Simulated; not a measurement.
# The substitutional impurity Sc_Ca in CaO (Fm-3m) at charge +1

Aim: the structure, spin and electronic states of Sc_Ca in CaO (Fm-3m) with charge +1. The model is a cell of 54 host atoms with 1 Ca taken out and 1 Sc put in.

Method: plane-wave PAW DFT, r2SCAN; relaxation and single points of a defect supercell at fixed charge in a uniform background.

## (1) Starting point

The cell holds 54 atoms: 26 Ca, 27 O and 1 Sc. Cell: a = 10.173 Å, b = 10.173 Å, c = 10.173 Å, α = 60.0°, β = 60.0°, γ = 60.0°. It derives from CaO (space group Fm-3m). Nearest the centre at fractional (0.667, 0.667, 0.333): Sc51 at 0.00 Å, O28 at 2.40 Å, O44 at 2.40 Å, O32 at 2.40 Å, O34 at 2.40 Å, O46 at 2.40 Å, O50 at 2.40 Å, Ca21 at 3.39 Å. The cell carries charge +1.

Known beforehand: the electronic dielectric constant, 3.85, and the static one, 16.67, computed on the host (DFPT, PBEsol, on the r2SCAN cell), and a cell off the functional's own equilibrium shifts the ionic part.

The cell's shortest repeat is 10.2 Å.

## (2) Relaxing the atoms, r2SCAN

Each atom starts 0.05 Å or so off its site in a random direction: a symmetric start keeps its symmetry, and would miss off-centre moves and Jahn–Teller distortions. Forces are taken at one point at (¼, ¼, ¼). The cell holds 1 electron fewer than the neutral one, with a uniform background that keeps it neutral on the whole.

File qp1.relax/input.yaml:

```yaml
crystal:
  lattice:
    - [0.0, 7.19307716, 7.19307716]
    - [7.19307716, 0.0, 7.19307716]
    - [7.19307716, 7.19307716, 0.0]
  atoms:
    - { symbol: Ca, position: [0.0, 0.0, 0.0] }
    - { symbol: O, position: [0.16666667, 0.16666667, 0.16666667] }
    - { symbol: Ca, position: [0.0, 0.0, 0.33333333] }
    - { symbol: O, position: [0.16666667, 0.16666667, 0.5] }
    - { symbol: Ca, position: [0.0, 0.0, 0.66666667] }
    - { symbol: O, position: [0.16666667, 0.16666667, 0.83333333] }
    - { symbol: Ca, position: [0.0, 0.33333333, 0.0] }
    - { symbol: O, position: [0.16666667, 0.5, 0.16666667] }
    - { symbol: Ca, position: [0.0, 0.33333333, 0.33333333] }
    - { symbol: O, position: [0.16666667, 0.5, 0.5] }
    - { symbol: Ca, position: [0.0, 0.33333333, 0.66666667] }
    - { symbol: O, position: [0.16666667, 0.5, 0.83333333] }
    - { symbol: Ca, position: [0.0, 0.66666667, 0.0] }
    - { symbol: O, position: [0.16666667, 0.83333333, 0.16666667] }
    - { symbol: Ca, position: [0.0, 0.66666667, 0.33333333] }
    - { symbol: O, position: [0.16666667, 0.83333333, 0.5] }
    - { symbol: Ca, position: [0.0, 0.66666667, 0.66666667] }
    - { symbol: O, position: [0.16666667, 0.83333333, 0.83333333] }
    - { symbol: Ca, position: [0.33333333, 0.0, 0.0] }
    - { symbol: O, position: [0.5, 0.16666667, 0.16666667] }
    - { symbol: Ca, position: [0.33333333, 0.0, 0.33333333] }
    - { symbol: O, position: [0.5, 0.16666667, 0.5] }
    - { symbol: Ca, position: [0.33333333, 0.0, 0.66666667] }
    - { symbol: O, position: [0.5, 0.16666667, 0.83333333] }
    - { symbol: Ca, position: [0.33333333, 0.33333333, 0.0] }
    - { symbol: O, position: [0.5, 0.5, 0.16666667] }
    - { symbol: Ca, position: [0.33333333, 0.33333333, 0.33333333] }
    - { symbol: O, position: [0.5, 0.5, 0.5] }
    - { symbol: Ca, position: [0.33333333, 0.33333333, 0.66666667] }
    - { symbol: O, position: [0.5, 0.5, 0.83333333] }
    - { symbol: Ca, position: [0.33333333, 0.66666667, 0.0] }
    - { symbol: O, position: [0.5, 0.83333333, 0.16666667] }
    - { symbol: Ca, position: [0.33333333, 0.66666667, 0.33333333] }
    - { symbol: O, position: [0.5, 0.83333333, 0.5] }
    - { symbol: Ca, position: [0.33333333, 0.66666667, 0.66666667] }
    - { symbol: O, position: [0.5, 0.83333333, 0.83333333] }
    - { symbol: Ca, position: [0.66666667, 0.0, 0.0] }
    - { symbol: O, position: [0.83333333, 0.16666667, 0.16666667] }
    - { symbol: Ca, position: [0.66666667, 0.0, 0.33333333] }
    - { symbol: O, position: [0.83333333, 0.16666667, 0.5] }
    - { symbol: Ca, position: [0.66666667, 0.0, 0.66666667] }
    - { symbol: O, position: [0.83333333, 0.16666667, 0.83333333] }
    - { symbol: Ca, position: [0.66666667, 0.33333333, 0.0] }
    - { symbol: O, position: [0.83333333, 0.5, 0.16666667] }
    - { symbol: Ca, position: [0.66666667, 0.33333333, 0.33333333] }
    - { symbol: O, position: [0.83333333, 0.5, 0.5] }
    - { symbol: Ca, position: [0.66666667, 0.33333333, 0.66666667] }
    - { symbol: O, position: [0.83333333, 0.5, 0.83333333] }
    - { symbol: Ca, position: [0.66666667, 0.66666667, 0.0] }
    - { symbol: O, position: [0.83333333, 0.83333333, 0.16666667] }
    - { symbol: Sc, position: [0.66666667, 0.66666667, 0.33333333] }
    - { symbol: O, position: [0.83333333, 0.83333333, 0.5] }
    - { symbol: Ca, position: [0.66666667, 0.66666667, 0.66666667] }
    - { symbol: O, position: [0.83333333, 0.83333333, 0.83333333] }
  host:
    repeats: [3, 3, 3]
    atoms:
      - { symbol: Ca, position: [0.0, 0.0, 0.0] }
      - { symbol: O, position: [0.5, 0.5, 0.5] }
total_charge: 1
basis:
  ecutwfc: 500
  xc_grid: 2
hamiltonian:
  xc: r2scan
  pseudopotentials: { kind: paw, paw: { folder: soft_1 } }
kpoints:
  mp_grid: { grid: [1, 1, 1], shift: [0.25, 0.25, 0.25] }
scf:
  occupations: { method: fixed }
  max_iter: 80
output:
  forces: true
  charged_corrections:
    epsilon: 3.85
    static_epsilon: 16.67
    defect_position: [0.666667, 0.666667, 0.333333]
relax:
  f_tol: 0.02
  max_steps: 80
  random_displacement: { amplitude: 0.05, seed: 5620 }
checkpoint:
  write: "../qp1.relax.run"
  compress: false
  write_wavefunctions: true
  write_every: 100000
```

On the command line:

```sh
dft run input.yaml --threads 4 --pin off --max-ram 15073MiB --backend cpu --events-out ev --progress --plain --runs-dir out
```

Numbers of over 12 decimals in the logs are rounded to 6 here.

What it wrote:

```text
[... repeated set-up lines and file paths are left out, and long positions are rounded to six places ...]
Engine: dft, x86_64-unknown-linux-gnu
Pseudopotentials: kind: paw
Pseudopotential: Ca, paw, valence charge 10, recommended cutoff 500 eV (meta_gga), soft_1/Ca.paw
Pseudopotential: O, paw, valence charge 6, recommended cutoff 500 eV (meta_gga), soft_1/O.paw
Pseudopotential: Sc, paw, valence charge 11, recommended cutoff 500 eV (meta_gga), soft_1/Sc.paw
Functional definition: r2SCAN
  parameter k0 = 0.174
  parameter k1 = 0.065
  parameter a1 = 4.9479
  exchange = r2scan_x(k0 = k0, k1 = k1, a1 = a1)
  correlation = r2scan_c
Crystal: 54 atoms, lattice volume = 744.345 Å³
Basis set: ecut = 500 eV, 18883 PW (Γ), exchange–correlation on 150×150×150 points (8 copies of the dense FFT grid, shifted against one another)
Bands: 270, of which v1, the nominal top of the filled ones, is band 216 counted from 1 (215 counted from 0)
Symmetry: 1 space group operations
k-points: 1
Non-local potential: Ca, projectors of the file, l = 0: 3, l = 1: 2, l = 2: 2
Non-local potential: O, projectors of the file, l = 0: 2, l = 1: 2, l = 2: 1
Non-local potential: Sc, projectors of the file, l = 0: 3, l = 1: 2, l = 2: 3, l = 3: 1
PAW form: soft (Blöchl's): semilocal exchange-correlation on the pseudo side does not see the compensation charge
PAW frozen core: Ca, regenerated for the run's functional (the file was generated under x = pbe(κ = 0.804, μ = 0.219515), c = pbe(β = 0.066725))
PAW frozen core: O, regenerated for the run's functional (the file was generated under x = pbe(κ = 0.804, μ = 0.219515), c = pbe(β = 0.066725))
PAW frozen core: Sc, regenerated for the run's functional (the file was generated under x = pbe(κ = 0.804, μ = 0.219515), c = pbe(β = 0.066725))
PAW one-centre angular grid: Ca, 302 points (default); XC on 160 Gauss nodes
PAW one-centre angular grid: O, 302 points (default); XC on 160 Gauss nodes
PAW one-centre angular grid: Sc, 590 points (default); XC on 224 Gauss nodes
Initial density: superposition of atomic densities (chi_scale 0.1, normalization cell, long waves kept (reshape's long-wave potential 0.08 eV rms))
Initial wavefunctions: pseudopotential atomic-orbital guess
Functional: x = r2scan, c = r2scan; τ floored in thin density (d = 2e-4 eV/Å³)
SCF iter   1: F=—  HF=-64974.037901 eV  |F-HF|=—  |Δ(HF+E_count)|=         —  Δρ=8.43e-2  dr2=5.08e1  dr2_τ=1.20e0  ethr=3.10e-3  ⟨swp⟩=6.0  Hψ=968  notcnv=0  defer=54
preconditioner: auto → Resta (q_TF=auto, 2.492 Å⁻¹)  ε∞=3.1  [insulator: Δε(μ)=3.267 eV  Ē_g=18.355 eV  n_scr=180 (ndim 8)  ℏωp=26.5 eV  f_vac=0.000  ε∞_Penn≈3.1]
SCF iter   2: F=—  HF=-64968.227690 eV  |F-HF|=—  |Δ(HF+E_count)|=    5.81e0  Δρ=3.50e-2  dr2=1.11e1  dr2_τ=1.37e0  ethr=3.10e-3  ⟨swp⟩=7.0  Hψ=524  notcnv=0  defer=51
SCF iter   3: F=—  HF=-64967.919666 eV  |F-HF|=—  |Δ(HF+E_count)|=   3.08e-1  Δρ=1.79e-2  dr2=2.26e0  dr2_τ=2.21e-1  ethr=2.58e-3  ⟨swp⟩=4.0  Hψ=378  notcnv=0  defer=51
SCF iter   4: F=—  HF=-64968.711153 eV  |F-HF|=—  |Δ(HF+E_count)|=   7.91e-1  Δρ=8.48e-3  dr2=6.87e-1  dr2_τ=2.69e-2  ethr=5.23e-4  ⟨swp⟩=4.0  Hψ=443  notcnv=0  defer=51
SCF iter   5: F=—  HF=-64968.764061 eV  |F-HF|=—  |Δ(HF+E_count)|=   5.29e-2  Δρ=3.58e-3  dr2=9.39e-2  dr2_τ=9.03e-3  ethr=1.59e-4  ⟨swp⟩=5.0  Hψ=491  notcnv=0  defer=52
SCF iter   6: F=—  HF=-64968.755039 eV  |F-HF|=—  |Δ(HF+E_count)|=   9.02e-3  Δρ=6.60e-4  dr2=2.88e-3  dr2_τ=3.61e-4  ethr=2.17e-5  ⟨swp⟩=3.0  Hψ=334  notcnv=0  defer=52
SCF iter   7: F=—  HF=-64968.757578 eV  |F-HF|=—  |Δ(HF+E_count)|=   2.54e-3  Δρ=2.10e-4  dr2=1.93e-4  dr2_τ=3.15e-5  ethr=6.66e-7  ⟨swp⟩=2.0  Hψ=353  notcnv=0  defer=52
SCF iter   8: F=—  HF=-64968.757833 eV  |F-HF|=—  |Δ(HF+E_count)|=   2.55e-4  Δρ=8.18e-5  dr2=3.89e-5  dr2_τ=4.52e-6  ethr=4.46e-8  ⟨swp⟩=2.0  Hψ=437  notcnv=0  defer=52
SCF iter   9: F=-64968.757827 eV  HF=-64968.757827 eV  |F-HF|=3.50e-7  |Δ(HF+E_count)|=   5.60e-6  Δρ=1.81e-5  dr2=1.83e-6  dr2_τ=2.65e-7  ethr=2.31e-9  ⟨swp⟩=4.0  Hψ=751  notcnv=0
SCF 1 converged in 9 iterations: F = -64968.757827 eV  dr2 = 1.83e-6
  greatest PAW one-centre occupation: 0.998 electrons in one spin orbital (limit 2), on the Sc atom at site 50 (counted from 0), in its partial waves of l = 0
relax step   1: F+E_penalty+E_count = -64968.75782695 eV  Δ(F+E_penalty+E_count) = +0.000e0 eV  max|allowed force component| = 1.939e0 eV/Å  Δτ_max = 0.0000 Å  (9 SCF iters, dr2 threshold 1.00e-5 eV, accepted)
[... the SCF cycles and remarks between the steps are left out from here to the last step ...]
relax step   2: F+E_penalty+E_count = -64969.66825173 eV  Δ(F+E_penalty+E_count) = -9.104e-1 eV  max|allowed force component| = 1.019e0 eV/Å  Δτ_max = 0.1971 Å  (6 SCF iters, dr2 threshold 1.00e-4 eV, accepted)
relax step   3: F+E_penalty+E_count = -64970.26260872 eV  Δ(F+E_penalty+E_count) = -5.944e-1 eV  max|allowed force component| = 5.321e-2 eV/Å  Δτ_max = 0.0716 Å  (6 SCF iters, dr2 threshold 6.49e-5 eV, accepted)
SCF iter   1: F=—  HF=-64970.261870 eV  |F-HF|=—  |Δ(HF+E_count)|=         —  Δρ=2.11e-4  dr2=3.45e-4  dr2_τ=4.10e-3  ethr=1.29e-6  ⟨swp⟩=5.0  Hψ=508  notcnv=0  defer=52
SCF iter   2: F=—  HF=-64970.262070 eV  |F-HF|=—  |Δ(HF+E_count)|=   2.00e-4  Δρ=9.05e-5  dr2=6.05e-5  dr2_τ=7.14e-6  ethr=7.98e-8  ⟨swp⟩=2.0  Hψ=504  notcnv=0  defer=52
SCF iter   3: F=—  HF=-64970.263486 eV  |F-HF|=—  |Δ(HF+E_count)|=   1.42e-3  Δρ=4.30e-5  dr2=1.19e-5  dr2_τ=1.84e-6  ethr=1.40e-8  ⟨swp⟩=2.0  Hψ=408  notcnv=0  defer=48
SCF iter   4: F=—  HF=-64970.263486 eV  |F-HF|=—  |Δ(HF+E_count)|=   3.52e-7  Δρ=1.30e-5  dr2=9.68e-7  dr2_τ=1.43e-7  ethr=2.75e-9  ⟨swp⟩=2.0  Hψ=330  notcnv=0  defer=48
SCF iter   5: F=-64970.263486 eV  HF=-64970.263486 eV  |F-HF|=8.31e-9  |Δ(HF+E_count)|=   2.48e-7  Δρ=3.25e-6  dr2=7.63e-8  dr2_τ=1.30e-8  ethr=2.31e-11  ⟨swp⟩=2.0  Hψ=901  notcnv=0
SCF 4 converged in 5 iterations: F = -64970.263486 eV  dr2 = 7.63e-8
relax step   4: F+E_penalty+E_count = -64970.26348639 eV  Δ(F+E_penalty+E_count) = -8.777e-4 eV  max|allowed force component| = 1.425e-2 eV/Å  Δτ_max = 0.0042 Å  (5 SCF iters, accepted)
NSCF: frozen V_eff on 1 k-points
the band table was solved once a step of the walk had ended and its energy, with any forces and stress, was formed, with the checks that follow a solve (1209 applications of the Hamiltonian). They found nothing against the state; [...]
iter 1 solved again at ethr=1.77e-11 eV; its pass at ethr=3.10e-3 eV (dr2=7.65e-8 eV) is discarded
SCF iter   1: F=—  HF=-64970.263486 eV  |F-HF|=—  |Δ(HF+E_count)|=         —  Δρ=3.25e-6  dr2=7.63e-8  dr2_τ=1.30e-8  ethr=1.77e-11  ⟨swp⟩=1.0  Hψ=751  notcnv=0
SCF iter   2: F=-64970.263486 eV  HF=-64970.263486 eV  |F-HF|=8.09e-9  |Δ(HF+E_count)|=   1.33e-8  Δρ=1.98e-6  dr2=2.90e-8  dr2_τ=2.39e-9  ethr=1.77e-11  ⟨swp⟩=3.0  Hψ=571  notcnv=0
SCF 5 converged in 2 iterations: F = -64970.263486 eV  dr2 = 2.90e-8
NSCF: frozen V_eff on 1 k-points
the band table was solved once a step of the walk had ended and its energy, with any forces and stress, was formed, with the checks that follow a solve (880 applications of the Hamiltonian). They found nothing against the state; [...]
SCF converged after 2 iterations
Free energy (F): -64970.263486 eV
Harris-Foulkes:  -64970.263486 eV  (|F-HF|=8.09e-9)
Internal energy: -64970.263486 eV  (E = F + TS)
E sigma→0 (E₀):  -64970.263486 eV
Fermi energy:    7.378418 eV
--- Per-component energies (eV) ---
  E_band       = -3110.649331
  E_kinetic    = 11452.200995
  E_local      = -24221.797614  (includes V_loc(G=0)·N_el)
  E_nonlocal   = 3860.596137
  E_hartree    = 8071.417889
  E_xc         = -5349.440794
  E_vxc        = -7616.813809  (∫ρ·V_xc dr)
  E_paw        = -28090.664256  (= ΣΔE_a)
  E_vpaw       = -3196.682563  (= ΣTr[D̂ρ^β])
  E_aug_tail   = 0.007285  (compensation charges beyond the density's cutoff)
  E_vtau       = 469.005406  (kinetic-family band-sum trace: ∫τ·v_τ [+ j·A + Jᵃ·Aᵃ] dr)
  E_ewald      = -30685.744922
  E_core_change = -6.838206  (= ΣΔE_core)
  E_smearing   = -0.000000  (= −TS)
  E_closure    = 0.000000  (closes the sum)
  E_deformation_potential = 19.288891  (in the stress; not in F)
  Σ components = -64970.263486   (vs F -64970.263486, Δ=0.00e0)
--- Forces (eV/Å), atoms counted from 1 ---
  atom   1  Ca     0.00189559     0.00401836    -0.00186823
  atom   2  O      0.00197014    -0.00021896    -0.00089173
  [... 25 atoms left out ...]
  atom  28  O     -0.00128690     0.00328719    -0.00187606
  [... 3 atoms left out ...]
  atom  32  O     -0.00100810     0.00163627     0.00254028
  atom  33  Ca     0.00211383     0.00070179    -0.00064647
  atom  34  O     -0.00857498    -0.00119267    -0.00069589
  atom  35  Ca    -0.00272431     0.00384449     0.00105606
  [... 8 atoms left out ...]
  atom  44  O     -0.00832439     0.00390703     0.00345423
  atom  45  Ca     0.00088746    -0.00041375     0.00040207
  atom  46  O     -0.00276727    -0.00069212    -0.00041419
  [... 3 atoms left out ...]
  atom  50  O     -0.00529669    -0.00041141     0.00187104
  atom  51  Sc     0.01405173    -0.00511845    -0.00410595
  [... 3 atoms left out ...]
  max |Σ_I F_I| component: 7.79e-2 eV/Å
--- Charged-cell corrections in eV (Makov–Payne, q = +1.000 e, ε = 16.670) ---
  F (periodic)     = -64970.263486  (uncorrected; the corrections below are reported, never added to it)
  E_corr1          = +0.137647  (monopole, q²α_M/2εL)
  F Makov-Payne    = -64970.125839  (F + E_corr1; no measured alignment; for a localised charge, not one spread in a band: unchecked)
  no potential alignment in this run, which stands beside a crystal: run the host's input off dft write-host-input, and read the two finished runs by dft place-levels (neither reads a slab, a wire or a sheet, whose cell leaves a vacuum)
--- Band table (eV) ---
  k-point 0: bands = ["-41.9524", "-31.6968", "-31.6597", "-31.6584", [... 262 left out ...] "15.6509", "15.6514", "15.8276", "15.8281"]
--- Relaxed structure (4 steps of the walk, 4 accepted, 0 SCFs on fresh bases) ---
  F+E_penalty+E_count = -64970.26348639 eV   max|allowed force component| = 1.425e-2 eV/Å
  atoms:
    - { symbol: Ca, position: [0.001363, 0.000311, -0.000448] }
    - { symbol: O, position: [0.167387, 0.166277, 0.165945] }
    [... 25 atoms left out ...]
    - { symbol: O, position: [0.513584, 0.512622, 0.487390] }
    [... 3 atoms left out ...]
    - { symbol: O, position: [0.513553, 0.820115, 0.179877] }
    - { symbol: Ca, position: [0.334285, 0.666241, 0.333580] }
    - { symbol: O, position: [0.513358, 0.820204, 0.487590] }
    - { symbol: Ca, position: [0.334242, 0.666301, 0.666676] }
    [... 8 atoms left out ...]
    - { symbol: O, position: [0.820888, 0.512732, 0.180064] }
    - { symbol: Ca, position: [0.667302, 0.333117, 0.333665] }
    - { symbol: O, position: [0.821073, 0.512488, 0.487362] }
    [... 3 atoms left out ...]
    - { symbol: O, position: [0.821004, 0.820020, 0.179901] }
    - { symbol: Sc, position: [0.667503, 0.666136, 0.333459] }
    [... 3 atoms left out ...]
```

The job ended after 61 s (4 threads of Intel Xeon Platinum 8259CL at 2.50GHz (Skylake/Cascade Lake), shared host; peak memory 2 GiB).

Step by step:

| step | energy less that of the first step (eV) | largest force component (eV/Å) |
| --- | --- | --- |
| 1 | 0.0000 | 1.9386 |
| 2 | -0.9104 | 1.0189 |
| 3 | -1.5048 | 0.0532 |
| 4 | -1.5057 | 0.0142 |

The atoms that moved most (Å, from the sites as typed, ahead of the random displacement, the mean shift of all atoms taken out):

| atom | dx | dy | dz | length |
| --- | --- | --- | --- | --- |
| O44 | 0.189 | 0.000 | 0.000 | 0.189 |
| O28 | 0.001 | 0.000 | 0.187 | 0.187 |
| O50 | 0.000 | 0.000 | -0.186 | 0.186 |
| O46 | 0.000 | -0.186 | 0.000 | 0.186 |
| O32 | 0.001 | 0.186 | 0.000 | 0.186 |
| O34 | -0.183 | 0.000 | 0.000 | 0.183 |
| Ca29 | 0.000 | 0.000 | -0.011 | 0.011 |
| O24 | 0.000 | -0.008 | -0.007 | 0.010 |

The largest force component ends at 0.0142 eV/Å, within the tolerance of 0.02 eV/Å. The energy fell by 1.51 eV, counted from the randomly displaced start.

Neighbours of Sc51 at the end:

| atom | distance (Å) |
| --- | --- |
| O44 | 2.207 |
| O50 | 2.211 |
| O28 | 2.211 |
| O46 | 2.212 |
| O32 | 2.212 |
| O34 | 2.217 |
| Ca9 | 3.387 |
| Ca13 | 3.387 |
| Ca49 | 3.388 |
| Ca45 | 3.388 |
| Ca15 | 3.388 |
| Ca47 | 3.388 |
| Ca33 | 3.389 |
| Ca37 | 3.389 |
| Ca53 | 3.389 |
| Ca39 | 3.389 |

(Continued in part 2 of 2.)

[Logs are printed without paths, hosts, clocks, repeated set-up lines and the standing remarks that a program may print on its own settings, such as how far it seeks lower states.]

[Hosts, paths, dates, database ids (printed as entryN), source tags and the programs' standing remarks are cut or masked in the printed files.]

[A defect's name tells the site on which it was built; relaxed atoms can leave that site.]

[For some hosts the program warned that the k-mesh of the response run may be too coarse for force constants and the static dielectric constant; such warnings are not shown here.]
